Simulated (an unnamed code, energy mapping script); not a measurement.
# Spin model of Ba2CoWO6 from collinear orders, part 2 of 2

How strongly do the moments of Ba2CoWO6 couple under PBE+U (3.5 eV)? The plan is to run several orders and fit a Heisenberg model.

PBE with U = 3.5 eV on Co d, ortho-atomic projectors; plane waves, U on orthogonalised atomic orbitals unless named otherwise, collinear spin, no spin–orbit coupling.

So far. Step 4 (Order 1: parallel, cell A of 20 atoms): The run ends ferromagnetic. Step 5 (Compensated +− start in cell A (20 atoms)): The run ends antiferromagnetic, 0.30 meV a magnetic atom below the parallel order of its cell.

## 7. Order 3: parallel, cell B of 20 atoms

A new cell needs its own zero of energy.

This run holds the same structure in another cell (c 8.108 → 9.930 Å, α 90.0 → 73.2°, β 90.0 → 73.2°, γ 90.0 → 60.0°).

Contents of input.yaml:

```yaml
crystal:
  lattice:
    - [0.0, -4.053995, -4.053995]
    - [-4.053995, 0.0, -4.053995]
    - [4.053995, 4.053995, -8.10799]
  atoms:
    - { symbol: Ba, position: [0.125, 0.125, 0.625] }
    - { symbol: Ba, position: [0.625, 0.625, 0.125] }
    - { symbol: Ba, position: [0.375, 0.375, 0.875] }
    - { symbol: Ba, position: [0.875, 0.875, 0.375] }
    - { symbol: Co, position: [0.5, 0.5, 0.5], spin: 3.0 }
    - { symbol: Co, position: [0.0, 0.0, 0.0], spin: 3.0 }
    - { symbol: W, position: [0.75, 0.75, 0.75] }
    - { symbol: W, position: [0.25, 0.25, 0.25] }
    - { symbol: O, position: [0.63125, 0.10625, 0.63125] }
    - { symbol: O, position: [0.13125, 0.60625, 0.13125] }
    - { symbol: O, position: [0.10625, 0.63125, 0.63125] }
    - { symbol: O, position: [0.60625, 0.13125, 0.13125] }
    - { symbol: O, position: [0.86875, 0.39375, 0.86875] }
    - { symbol: O, position: [0.36875, 0.89375, 0.36875] }
    - { symbol: O, position: [0.39375, 0.86875, 0.86875] }
    - { symbol: O, position: [0.89375, 0.36875, 0.36875] }
    - { symbol: O, position: [0.86875, 0.86875, 0.86875] }
    - { symbol: O, position: [0.36875, 0.36875, 0.36875] }
    - { symbol: O, position: [0.63125, 0.63125, 0.63125] }
    - { symbol: O, position: [0.13125, 0.13125, 0.13125] }
magnetization:
  spin_polarized: true
kpoints:
  mp_grid: { grid: [5, 5, 5] }
hamiltonian:
  xc: pbe
  hubbard:
    sites:
      - { species: Co, l: d, u_eff: 3.5 }
      - { site: 4, l: d, u_eff: 3.5, starting_ns: [{ spin: up, occupation_matrix: co3_major }, { spin: down, occupation_matrix: co3_minor }] }
      - { site: 5, l: d, u_eff: 3.5, starting_ns: [{ spin: up, occupation_matrix: co3_major }, { spin: down, occupation_matrix: co3_minor }] }
    projectors: ortho-atomic
    occupation_matrices:
      co3_major:
        matrix:
          - [0.995, 0.0, 0.0, 0.0, 0.0]
          - [0.0, 0.995, 0.001, 0.0, -0.001]
          - [0.0, 0.001, 0.995, 0.0, -0.001]
          - [0.0, 0.0, 0.0, 0.995, 0.0]
          - [0.0, -0.001, -0.001, 0.0, 0.995]
      co3_minor:
        matrix:
          - [0.167, -0.068, -0.068, 0.0, -0.136]
          - [-0.068, 0.653, -0.299, -0.118, 0.299]
          - [-0.068, -0.299, 0.653, 0.118, 0.299]
          - [0.0, -0.118, 0.118, 0.167, 0.0]
          - [-0.136, 0.299, 0.299, 0.0, 0.653]
scf:
  occupations: { method: fermi_dirac, width: 0.05 }
output:
  eigenvalues: true
```

The run is started by

```console
$ dft run input.yaml --threads 8 --pin off --max-ram 14336MiB --backend cpu --events-out ev --progress --plain --runs-dir out
```

Wall time 38 s (8 threads of Arm Neoverse V2, shared host); peak memory 3 GiB; 4.9 min of CPU time.

The run ends ferromagnetic. For each magnetic atom its energy differs from the parallel run of the first cell by -0.30 meV, an error that one common reference would have brought in.

## 8. Compensated +− start in cell B (20 atoms)

This order reverses 6 of the 12 neighbours at 5.73 Å, counted for an average magnetic atom.

Edit input.yaml of step 7 so:

```diff
@@ -11,3 +11,3 @@
     - { symbol: Co, position: [0.5, 0.5, 0.5], spin: 3.0 }
-    - { symbol: Co, position: [0.0, 0.0, 0.0], spin: 3.0 }
+    - { symbol: Co, position: [0.0, 0.0, 0.0], spin: -3.0 }
     - { symbol: W, position: [0.75, 0.75, 0.75] }
@@ -36,3 +36,3 @@
       - { site: 4, l: d, u_eff: 3.5, starting_ns: [{ spin: up, occupation_matrix: co3_major }, { spin: down, occupation_matrix: co3_minor }] }
-      - { site: 5, l: d, u_eff: 3.5, starting_ns: [{ spin: up, occupation_matrix: co3_major }, { spin: down, occupation_matrix: co3_minor }] }
+      - { site: 5, l: d, u_eff: 3.5, starting_ns: [{ spin: up, occupation_matrix: co3_minor }, { spin: down, occupation_matrix: co3_major }] }
     projectors: ortho-atomic
```

It took 19 s on 8 threads; peak memory 2.8 GiB.

The run ends antiferromagnetic, 10.60 meV a magnetic atom below the parallel order of its cell.

## 9. The fit

Each energy difference is a sum of couplings weighted by the pairs that the order reverses. A few near shells are fitted to the differences by least squares. Energies are those extrapolated to zero occupation width, not the free energies F.

Energies from the parallel order of the same cell:

| order | atoms | energy (meV a magnetic atom) | moments (μB) | moments kept as typed | opposed neighbours at 5.73 Å |
| --- | --- | --- | --- | --- | --- |
| parallel in cell A | 20 | 0.00 | 2.60 | yes | 0 |
| compensated +− in cell A | 20 | -0.30 | 2.60 | yes | 8 |
| parallel in cell B | 20 | 0.00 | 2.60 | yes | 0 |
| compensated +− in cell B | 20 | -10.60 | 2.60 | yes | 6 |

Fitted to E = −Σ J e·e over ordered pairs of unit vectors (J > 0 favours parallel moments):

| pair | distance (Å) | neighbours | J (meV) |
| --- | --- | --- | --- |
| Co–Co | 5.73 | 12 | -0.330 |

Adding the shell at 8.11 Å gives -0.019 and -0.86 meV, an exact solve that tests nothing.

Limits of this fit: it misses the energies by up to 6.6 meV, so no temperature is drawn; it ranks the two lowest orders otherwise than their energies do.

## 10. Summary of results

- lowest order tried: compensated +− in cell B
- largest fitted value, Co–Co at 5.73 Å: -0.330 meV

Of the orders tried, Ba2CoWO6 prefers the order “compensated +− in cell B” under PBE+U (3.5 eV), with 6 of 12 neighbours at 5.73 Å opposed. Orders that were not tried, spirals among them, may lie lower. The one fitted coupling is the Co–Co pair at 5.73 Å, antiferromagnetic at -0.33 meV. It also takes up the part of reversed shells that are not fitted, so neither its size nor its rank as a single path is established. The orders also reverse pairs at 8.11 and 9.93 Å, which are not fitted, so the fitted values hold their part too. No fitted order reverses the pairs at 11.47 Å, so their coupling is unknown and is set to zero in the model. With 2 differences for 1 couplings the fit misses by 6.6 meV at most, which is not small: farther shells, terms beyond the Heisenberg form or the mesh can cause that. In the fitted orders moments change by up to 0.28 % against the parallel run of the same cell, so their size stays put. The program narrowed the symmetry for the carried occupation matrices. Where that marks an ordered orbital filling, bonds of one length need not share one coupling; each fitted J is a mean over the bonds that the orders reverse.

7 further runs of the session are left out of this account and of its counts and ranges: runs hit by known faults of a program or its files, repeats, responses too ill-conditioned to give a U, cells squeezed past sense, harmless faults, or fits whose shells could not be counted again from the structure.

[Logs and program files are shortened in this print: banners, set-up blocks, solver, clock and traceback lines can be left out without a mark of their own.]

[Logs are printed without paths, hosts, clocks, repeated set-up lines and the standing remarks that a program may print on its own settings, such as how far it seeks lower states.]

[Hosts, paths, dates, database ids (printed as entryN), source tags and the programs' standing remarks are cut or masked in the printed files.]

[Where a cell is said to come from a database of computed structures, the database is the Materials Project.]
